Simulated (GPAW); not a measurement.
Consider Ba2SrTeO6 (R-3).

```xyz
10
Lattice="3.0945 1.7866 4.9666 -3.0945 1.7866 4.9666 0.0000 -3.5732 4.9666" Properties=species:S:1:pos:R:3 pbc="T T T"
Ba    0.0000    0.0000   11.1442
Ba    0.0000    0.0000    3.7557
Te    0.0000    0.0000    7.4499
Sr    0.0000    0.0000    0.0000
O    -1.5199   -0.5127    8.5809
O     0.3159    1.5726    8.5809
O     1.2040   -1.0599    8.5809
O    -0.3159   -1.5726    6.3190
O     1.5199    0.5127    6.3190
O    -1.2040    1.0599    6.3190
```

Absorber: atom 3, with 6 O at 1.96 Å (octahedral, site symmetry -3). Method: GPAW, LDA, full core hole (charged cell), 10-atom cell with 6.1 Å between holes, 4×4×4 k points, dipole transitions, Gaussian full width 9.89 eV.

Predict the near-edge structure at the Te K edge.

Main maxima up to 26 eV above the zero (height): 5.2 eV (1.61). A K edge sees empty p states on the absorber. 

The Te K spectrum (energy from the lowest empty level; intensity scaled to a mean of 1 over the first 20 eV):

| E (eV) | intensity |
| --- | --- |
| -2.0 | 0.43 |
| -1.5 | 0.51 |
| -1.0 | 0.60 |
| -0.5 | 0.70 |
| 0.0 | 0.81 |
| 0.5 | 0.92 |
| 1.0 | 1.03 |
| 1.5 | 1.14 |
| 2.0 | 1.24 |
| 2.5 | 1.34 |
| 3.0 | 1.42 |
| 3.5 | 1.49 |
| 4.0 | 1.55 |
| 4.5 | 1.59 |
| 5.0 | 1.61 |
| 5.5 | 1.61 |
| 6.0 | 1.59 |
| 6.5 | 1.56 |
| 7.0 | 1.51 |
| 7.5 | 1.45 |
| 8.0 | 1.37 |
| 8.5 | 1.29 |
| 9.0 | 1.21 |
| 9.5 | 1.13 |
| 10.0 | 1.04 |
| 10.5 | 0.96 |
| 11.0 | 0.89 |
| 11.5 | 0.82 |
| 12.0 | 0.76 |
| 12.5 | 0.71 |
| 13.0 | 0.67 |
| 13.5 | 0.64 |
| 14.0 | 0.61 |
| 14.5 | 0.58 |
| 15.0 | 0.57 |
| 15.5 | 0.56 |
| 16.0 | 0.55 |
| 16.5 | 0.54 |
| 17.0 | 0.54 |
| 17.5 | 0.54 |
| 18.0 | 0.54 |
| 18.5 | 0.54 |
| 19.0 | 0.54 |
| 19.5 | 0.54 |
| 20.0 | 0.54 |
| 20.5 | 0.54 |
| 21.0 | 0.54 |
| 21.5 | 0.54 |
| 22.0 | 0.53 |
| 22.5 | 0.53 |
| 23.0 | 0.53 |
| 23.5 | 0.52 |
| 24.0 | 0.51 |
| 24.5 | 0.50 |
| 25.0 | 0.49 |
| 25.5 | 0.48 |
| 26.0 | 0.47 |
| 26.5 | 0.46 |
| 27.0 | 0.45 |
| 27.5 | 0.43 |
| 28.0 | 0.42 |
| 28.5 | 0.40 |
| 29.0 | 0.39 |
| 29.5 | 0.38 |
| 30.0 | 0.36 |
| 30.5 | 0.35 |
| 31.0 | 0.34 |
| 31.5 | 0.33 |
| 32.0 | 0.33 |

The script folds with a Gaussian, whereas the core hole's own line is a Lorentzian, so the onset is too steep and the first peak too high. The holes are only 6.1 Å apart, so the shape is probably not converged with cell size; no larger cell was run here. The structure is a computed Materials Project entry and may be a hypothetical form.

Wall times of the underlying runs (GPAW, LDA, Ba2SrTeO6, 10 atoms, cutoff 500 eV), all on 4 MPI ranks of Intel Xeon Platinum 8488C (Sapphire Rapids), shared host:

| run | k-mesh | spectrum's k-mesh | empty bands | core hole | wall time |
| --- | --- | --- | --- | --- | --- |
| SCF | 5×5×5 | – | – | – | 46 s |
| core-level spectrum | 4×4×4 | 4×4×4 | 101 | FCH | 79 s |

[Banner, clock and machine lines of the logs are left out without a mark of their own.]

[Logs are printed without paths, hosts, clocks, repeated set-up lines and the standing remarks that a program may print on its own settings, such as how far it seeks lower states.]

[Hosts, paths, dates, database ids (printed as entryN), source tags and the programs' standing remarks are cut or masked in the printed files.]

[Lists of maxima count a maximum above −3 eV only where it reaches 4 % of the highest in the window and stands out from its surroundings by 2 % of it (1.5 % where it reaches 55 %); shoulders and weaker maxima are passed over, and of the rest the first, up to two pre-edge ones and the few strongest are named.]
